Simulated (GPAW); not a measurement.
## MgF2 (Sellaite): G0W0 on several meshes in GPAW

Wanted: mesh dependence and cost of G0W0 for MgF2 (Sellaite).

Main program and level: GPAW 26.7.0; LDA and many-body steps on it, plane waves.

### Step 1. Starting point

Symmetry: P4_2/mnm, No. 136, tetragonal system. The conventional cell has a = 4.625 Å, b = 4.625 Å, c = 3.052 Å, α = 90.00°, β = 90.00°, γ = 90.00°. Nearest to Mg lie 6 F at 1.98 to 2.00 Å. F has 3 Mg at 1.98 to 2.00 Å nearest. Farther neighbours and most contacts between anions are not listed.

As a file:

```
Mg F
1.0
     4.62500    0.00000    0.00000
     0.00000    4.62500    0.00000
     0.00000    0.00000    3.05200
Mg F
2 4
Direct
  0.00000 0.00000 0.00000
  0.50000 0.50000 0.50000
  0.30300 0.30300 0.00000
  0.19700 0.80300 0.50000
  0.69700 0.69700 0.00000
  0.80300 0.19700 0.50000
```

The cell and positions come from the Crystallography Open Database and are kept as given unless a step says otherwise.

### Step 2. Empty states on the mesh, 4×4×6 mesh, 429 bands

This step: GPAW 26.7.0; DFT, LDA, plane waves, PAW.

The sums over transitions need many empty states on a uniform mesh; this step solves for them.

The input, run.py:

```python
import json
import numpy as np
from gpaw.mpi import world
from gpaw import GPAW

calc = GPAW('gs.gpw').fixed_density(kpts={'size': (4, 4, 6), 'gamma': True},
    parallel={'domain': 1, 'band': 1},
    txt='nscf.txt')
calc.diagonalize_full_hamiltonian(nbands=429)
calc.write('full.gpw', mode='all')
res = {}
kpts = calc.get_ibz_k_points()
res['kpts'] = kpts
res['eigenvalues'] = [calc.get_eigenvalues(kpt=k) for k in range(len(kpts))]
res['n_electrons'] = calc.get_number_of_electrons()

if world.rank == 0:
    with open('result.json', 'w') as f:
        json.dump(res, f, default=lambda x: x.tolist())
```

The run is started by

```sh
> mpirun -n 4 gpaw python run.py
```

Numbers of over 12 decimals in the logs are rounded to 6 here.

The program printed:

```text
Diagonalizing LCAO Hamiltonian
Converting LCAO to pw mode
convergence criteria:
- Maximum integral of absolute [eigenst]ate change: 4e-08 eV^2 / valence electron
maximum number of iterations: 100

SCF iterations
|iter     |     time |      energy | eigst |  dens |
|iter:   1|  |             | +0.71 |       |
|iter:   2|  |             | -0.30 |       |
|iter:   3|  |             | -0.92 |       |
[...]
|iter:  22|  |             | -7.16 |       |
|iter:  23|  |             | -7.35 |       |
|iter:  24|  |             | -7.48c|       |
SCF steps: 24
  __  _  _
 | _ |_)|_||  |
 |__||  | ||/\| - 26.7.0

Input parameters:
  mode=PW(ecut=600.0),
  convergence={'density': 1e-06, 'bands': -3},
  gpts=array([27, 27, 18]),
  kpts=MonkhorstPack(size=(4, 4, 6), gamma=True),
  maxiter=100,
  nbands=33,
  occupations=Occupations(name='fermi-dirac', width=0.001, fixmagmom=False),
  parallel={'domain': 1, 'band': 1},
  xc=XC(name='LDA')
Matrix size: 2192x2192
# Writing to full.gpw (mode='all')
  [... matrices ...]

timing:  # [seconds]
  Total: 68.019  # ━━━━━━━━━━━━━━━━━━━━━━━━━━━━━━━━━━━━━━━━━━━━━━━━━━━━━━━━━━
```

Wall time 83 s (4 MPI ranks of Arm Neoverse V2, shared host); peak memory 2.5 GiB.

This step gave:

| Quantity | Value |
| --- | --- |
| gap | 6.767 eV |
| k of the valence top | 0, 0, 0 |
| k of the conduction bottom | 0, 0, 0 |
| least direct gap | 6.767 eV |
| k points computed | 28 |
| lowest point of the top converged band, above the valence top | 190.6706 eV |

On this mesh the gap is 6.767 eV.

### Step 3. 4×4×6

G0W0 replaces the xc potential by the self-energy, built once from these orbitals. Only a window of levels is corrected, while the sums run over the empty bands that the input names.

This step: G0W0 on LDA, plane waves, PAW.

The input, run.py:

```python
import json
import numpy as np
from gpaw.mpi import world
from gpaw.response.g0w0 import G0W0

gw = G0W0('full.gpw',
    filename='gw',
    kpts=[0],
    bands=(22, 26),
    ecut=120,
    nbands=194,
    integrate_gamma='WS',
    ppa=True)
gw.calculate()
res = {mode: {k: v for k, v in r.items() if k != 'sigma_eskwn'}
       for mode, r in gw.all_results.items()}

if world.rank == 0:
    with open('result.json', 'w') as f:
        json.dump(res, f, default=lambda x: x.tolist())
```

The run is started by

```sh
> mpirun -n 4 gpaw python run.py
```

The program printed:

```text
Using integrator: PointIntegrator
FrequencyGridDescriptor(from 0.000+0.000j to 0.000+27.211j eV, 2 points)
Nonperiodic BCs:  [False False False]
Using integrator: PointIntegrator
FrequencyGridDescriptor(from 0.000+0.000j to 0.000+27.211j eV, 2 points)
Nonperiodic BCs:  [False False False]
  ___  _ _ _
 |   || | | |
 | | || | | |
 |__ ||_____|
 |___|

BZ k-points: Symmetries present (total): 8

  [... matrices ...]
96 k-points: 4 x 4 x 6 Monkhorst-Pack grid + [1/8,1/8,1/12]
28 k-points in the irreducible part of the Brillouin zone
       k-points in crystal coordinates                weights
   0:     0.00000000    0.00000000    0.00000000          1/96
   1:     0.00000000    0.00000000    0.16666667          2/96
   2:     0.00000000    0.00000000    0.33333333          2/96
   3:     0.00000000    0.00000000    0.50000000          1/96
   4:     0.25000000   -0.25000000    0.00000000          2/96
   5:     0.25000000   -0.25000000    0.16666667          4/96
   6:     0.25000000   -0.25000000    0.33333333          4/96
   7:     0.25000000   -0.25000000    0.50000000          2/96
   8:     0.25000000    0.00000000    0.00000000          4/96
   9:     0.25000000    0.00000000    0.16666667          8/96
          ...
  27:     0.50000000    0.50000000    0.50000000          1/96

Distributing spins, k-points and bands (1 x 1 x 4) over 4 processes
Number of blocks: 1

Quasi particle states:
k-points (IBZ indices): [0]
Band range: (22, 26)
  [... matrices ...]
Computational parameters:
Plane wave cut-off: 120 eV
Number of bands: 194
Coulomb cutoff: None
Broadening: 0.1 eV

fxc modes: GW
Kernel: RPA
Using Godby-Needs plasmon-pole approximation:
  Fitting energy: i*E0, E0 = 1.000 Hartree
Summing all q:

Calculating screened Coulomb potential
No Coulomb truncation
FrequencyGridDescriptor(from 0.000+0.000j to 0.000+27.211j eV, 2 points)
Removing empty qpoint cache files...

Calculating chi0 body with:
    Ground state adapter containing:
    Number of spins: 1
    Number of kpoints: 96
    Number of irreducible kpoints: 28
    Number of completely occupied states: 24
    Number of partially occupied states: 24
    Occupied states memory: 4.805419921875 M / cpu

    Linear response parametrization:
    q_c: [0.0, 0.0, 1.3877787807814457e-17]
    Number of frequency points: 2
    Planewave cutoff: 120.0
    Number of bands: 194
    Number of planewaves: 189
    Broadening (eta): 1e-06
    comm.size: 4
    kncomm.size: 4
    blockcomm.size: 1

    Memory estimate of potentially large arrays:
        chi0_wGG: 1.090118 M / cpu
Integrating chi0 body.

Symmetries of q_c:
    Direct symmetries (Uq -> q): 8
    Indirect symmetries (TUq -> q): 0
In total 8 allowed symmetries.

  [... matrices ...]
28 groups of equivalent kpoints. 70.833333% reduction.

Integral kind: response function
Integrating chi0 head and wings.

Symmetries of q_c:
    Direct symmetries (Uq -> q): 8
    Indirect symmetries (TUq -> q): 0
In total 8 allowed symmetries.

  [... matrices ...]
28 groups of equivalent kpoints. 70.833333% reduction.

Integral kind: response function wings

Calculating chi0 body with:
    Ground state adapter containing:
    Number of spins: 1
    Number of kpoints: 96
    Number of irreducible kpoints: 28
    Number of completely occupied states: 24
    Number of partially occupied states: 24
[... the further q-points ...]

Results:
f:      Occupation numbers
eps:     KS-eigenvalues [eV]
vxc:     KS vxc [eV]
exx:     Exact exchange [eV]
sigma:   Self-energies [eV]
dsigma:  Self-energy derivatives
Z:       Renormalization factors
qp:      QP-energies [eV]

k-point 0 (0): (0.000, 0.000, 0.000)                GW
band       f     eps     vxc     exx   sigma  dsigma       Z      qp
                                                                   GW
  22   1.000  -0.618 -24.461 -32.025   4.787  -0.215   0.823  -2.904
  23   1.000  -0.292 -24.506 -32.234   4.908  -0.217   0.822  -2.609
  24   0.000   6.475 -12.797  -7.596  -2.924  -0.118   0.894   8.512
  25   0.000  11.556 -11.691  -5.796  -3.265  -0.121   0.892  13.903
```

It took 6.5 min on 4 MPI ranks; peak memory 2 GiB.

This step gave:

| Property | Result |
| --- | --- |
| G0W0 gap on the points computed | 11.12 eV |
| least direct G0W0 gap on the computed points | 11.12 eV |
| Z at the valence top | 0.8217 |
| Z at the conduction bottom | 0.8944 |
| starting gap on the mesh | 6.767 eV |
| k of the valence top | 0, 0, 0 |
| k of the conduction bottom | 0, 0, 0 |

The gap on the mesh goes from 6.77 eV to 11.12 eV, a correction of +4.35 eV.

### Step 4. Empty states on the mesh, 4×4×4 mesh, 204 bands

This step: DFT, LDA, plane waves, PAW.

The input, run.py:

```python
import json
import numpy as np
from gpaw.mpi import world
from gpaw import GPAW

calc = GPAW('gs.gpw').fixed_density(kpts={'size': (4, 4, 4), 'gamma': True},
    parallel={'domain': 1, 'band': 1},
    txt='nscf.txt')
calc.diagonalize_full_hamiltonian(nbands=204)
calc.write('full.gpw', mode='all')
res = {}
kpts = calc.get_ibz_k_points()
res['kpts'] = kpts
res['eigenvalues'] = [calc.get_eigenvalues(kpt=k) for k in range(len(kpts))]
res['n_electrons'] = calc.get_number_of_electrons()

if world.rank == 0:
    with open('result.json', 'w') as f:
        json.dump(res, f, default=lambda x: x.tolist())
```

The run is started by

```sh
> mpirun -n 4 gpaw python run.py
```

The program printed:

```text
Diagonalizing LCAO Hamiltonian
Converting LCAO to pw mode
convergence criteria:
- Maximum integral of absolute [eigenst]ate change: 4e-08 eV^2 / valence electron
maximum number of iterations: 100

SCF iterations
|iter     |     time |      energy | eigst |  dens |
|iter:   1|  |             | +0.70 |       |
|iter:   2|  |             | -0.32 |       |
|iter:   3|  |             | -0.86 |       |
[...]
|iter:  23|  |             | -7.30 |       |
|iter:  24|  |             | -7.29 |       |
|iter:  25|  |             | -7.41c|       |
SCF steps: 25
  __  _  _
 | _ |_)|_||  |
 |__||  | ||/\| - 26.7.0

Input parameters:
  mode=PW(ecut=600.0),
  convergence={'density': 1e-06, 'bands': -3},
  gpts=array([27, 27, 18]),
  kpts=MonkhorstPack(size=(4, 4, 4), gamma=True),
  maxiter=100,
  nbands=33,
  occupations=Occupations(name='fermi-dirac', width=0.001, fixmagmom=False),
  parallel={'domain': 1, 'band': 1},
  xc=XC(name='LDA')
Matrix size: 2184x2184
# Writing to full.gpw (mode='all')
  [... matrices ...]

timing:  # [seconds]
  Total: 50.235  # ━━━━━━━━━━━━━━━━━━━━━━━━━━━━━━━━━━━━━━━━━━━━━━━━━━━━━━━━━━
```

The job ended after 64 s (4 MPI ranks; peak memory 2.3 GiB).

Numbers from this step:

* gap: 6.767 eV
* k of the valence top: 0, 0, 0
* k of the conduction bottom: 0, 0, 0
* least direct gap: 6.767 eV
* k points computed: 21
* lowest point of the top converged band, above the valence top: 107.8937 eV

On this mesh the gap is 6.767 eV.

### Step 5. 4×4×4

This step: G0W0 on LDA, plane waves, PAW.

The input, run.py:

```python
import json
import numpy as np
from gpaw.mpi import world
from gpaw.response.g0w0 import G0W0

gw = G0W0('full.gpw',
    filename='gw',
    kpts=[0],
    bands=(22, 26),
    ecut=120,
    nbands=194,
    integrate_gamma='WS',
    ppa=True)
gw.calculate()
res = {mode: {k: v for k, v in r.items() if k != 'sigma_eskwn'}
       for mode, r in gw.all_results.items()}

if world.rank == 0:
    with open('result.json', 'w') as f:
        json.dump(res, f, default=lambda x: x.tolist())
```

The run is started by

```sh
> mpirun -n 4 gpaw python run.py
```

The program printed:

```text
Using integrator: PointIntegrator
FrequencyGridDescriptor(from 0.000+0.000j to 0.000+27.211j eV, 2 points)
Nonperiodic BCs:  [False False False]
Using integrator: PointIntegrator
FrequencyGridDescriptor(from 0.000+0.000j to 0.000+27.211j eV, 2 points)
Nonperiodic BCs:  [False False False]
  ___  _ _ _
 |   || | | |
 | | || | | |
 |__ ||_____|
 |___|

BZ k-points: Symmetries present (total): 8

  [... matrices ...]
64 k-points: 4 x 4 x 4 Monkhorst-Pack grid + [1/8,1/8,1/8]
21 k-points in the irreducible part of the Brillouin zone
       k-points in crystal coordinates                weights
   0:     0.00000000    0.00000000    0.00000000          1/64
   1:     0.00000000    0.00000000    0.25000000          2/64
   2:     0.00000000    0.00000000    0.50000000          1/64
[...]
9:     0.25000000    0.25000000    0.00000000          2/64
          ...
  20:     0.50000000    0.50000000    0.50000000          1/64

Distributing spins, k-points and bands (1 x 1 x 4) over 4 processes
Number of blocks: 1

Quasi particle states:
k-points (IBZ indices): [0]
Band range: (22, 26)
  [... matrices ...]
Computational parameters:
Plane wave cut-off: 120 eV
Number of bands: 194
Coulomb cutoff: None
Broadening: 0.1 eV

fxc modes: GW
Kernel: RPA
Using Godby-Needs plasmon-pole approximation:
  Fitting energy: i*E0, E0 = 1.000 Hartree
Summing all q:

Calculating screened Coulomb potential
No Coulomb truncation
FrequencyGridDescriptor(from 0.000+0.000j to 0.000+27.211j eV, 2 points)
Removing empty qpoint cache files...

Calculating chi0 body with:
    Ground state adapter containing:
    Number of spins: 1
    Number of kpoints: 64
    Number of irreducible kpoints: 21
    Number of completely occupied states: 24
    Number of partially occupied states: 24
    Occupied states memory: 4.805419921875 M / cpu

    Linear response parametrization:
    q_c: [0.0, 0.0, 0.0]
    Number of frequency points: 2
    Planewave cutoff: 120.0
    Number of bands: 194
    Number of planewaves: 189
    Broadening (eta): 1e-06
    comm.size: 4
    kncomm.size: 4
    blockcomm.size: 1

    Memory estimate of potentially large arrays:
        chi0_wGG: 1.090118 M / cpu
Integrating chi0 body.

Symmetries of q_c:
    Direct symmetries (Uq -> q): 8
    Indirect symmetries (TUq -> q): 0
In total 8 allowed symmetries.

  [... matrices ...]
21 groups of equivalent kpoints. 67.1875% reduction.

Integral kind: response function
Integrating chi0 head and wings.

Symmetries of q_c:
    Direct symmetries (Uq -> q): 8
    Indirect symmetries (TUq -> q): 0
In total 8 allowed symmetries.

  [... matrices ...]
21 groups of equivalent kpoints. 67.1875% reduction.

Integral kind: response function wings

Calculating chi0 body with:
    Ground state adapter containing:
    Number of spins: 1
    Number of kpoints: 64
    Number of irreducible kpoints: 21
    Number of completely occupied states: 24
    Number of partially occupied states: 24
    Occupied states memory: 4.805419921875 M / cpu

[... the further q-points ...]

Results:
f:      Occupation numbers
eps:     KS-eigenvalues [eV]
vxc:     KS vxc [eV]
exx:     Exact exchange [eV]
sigma:   Self-energies [eV]
dsigma:  Self-energy derivatives
Z:       Renormalization factors
qp:      QP-energies [eV]

k-point 0 (0): (0.000, 0.000, 0.000)                GW
band       f     eps     vxc     exx   sigma  dsigma       Z      qp
                                                                   GW
  22   1.000  -0.618 -24.461 -32.024   4.785  -0.214   0.824  -2.907
  23   1.000  -0.292 -24.506 -32.234   4.906  -0.216   0.822  -2.612
  24   0.000   6.475 -12.797  -7.591  -2.926  -0.118   0.894   8.514
  25   0.000  11.556 -11.691  -5.794  -3.265  -0.121   0.892  13.904
```

It took 3.3 min on 4 MPI ranks; peak memory 1.5 GiB; 13 min of CPU time.

This step gave:

- G0W0 gap on the points computed: 11.13 eV
- least direct G0W0 gap on the computed points: 11.13 eV
- Z at the valence top: 0.8222
- Z at the conduction bottom: 0.8943
- starting gap on the mesh: 6.767 eV
- k of the valence top: 0, 0, 0
- k of the conduction bottom: 0, 0, 0

Against G0W0 in GPAW (4×4×6 mesh, 194 bands, screening to 120 eV, Godby-Needs plasmon pole), the gap moves by +0.004 eV.

### Step 6. Side by side

Times are wall times on 4 MPI ranks of Arm Neoverse V2, shared host, good to a factor of about two.

```
  run   mesh  bands  screening cutoff (eV)  DFT gap (eV)  gap on the mesh (eV)  direct (eV)     time
4×4×6  4×4×6    194                    120         6.767                11.122       11.122  6.5 min
4×4×4  4×4×4    194                    120         6.767                11.126       11.126  3.3 min
```

### Step 7. Results

| Quantity | Value |
| --- | --- |
| 4×4×6 | 11.122 eV |
| 4×4×4 | 11.126 eV |
| known limits | not at the basis limit; coarse k mesh |

**Reading.** 4×4×4: +0.004 eV against 4×4×6. Bands and cutoff are finite, so the gap is not at the basis limit. The miss can reach some tenths of an eV and take either sign; the mesh is an error of its own. These stock PAW sets were not made for GW. In the G0W0 runs levels were corrected at 1 k point alone, so a gap called «on the mesh» is the least over those, and an edge elsewhere would be missed.

[Paths, hosts, dates, memory and timing lines, banners, echoed tables and standing remarks are left out of the program output.]

[Logs are printed without paths, hosts, clocks, repeated set-up lines and the standing remarks that a program may print on its own settings, such as how far it seeks lower states.]

[Runs of the session that timed out or met a known fault of the program may be left out.]

[Hosts, paths, dates, database ids (printed as entryN), source tags and the programs' standing remarks are cut or masked in the printed files.]
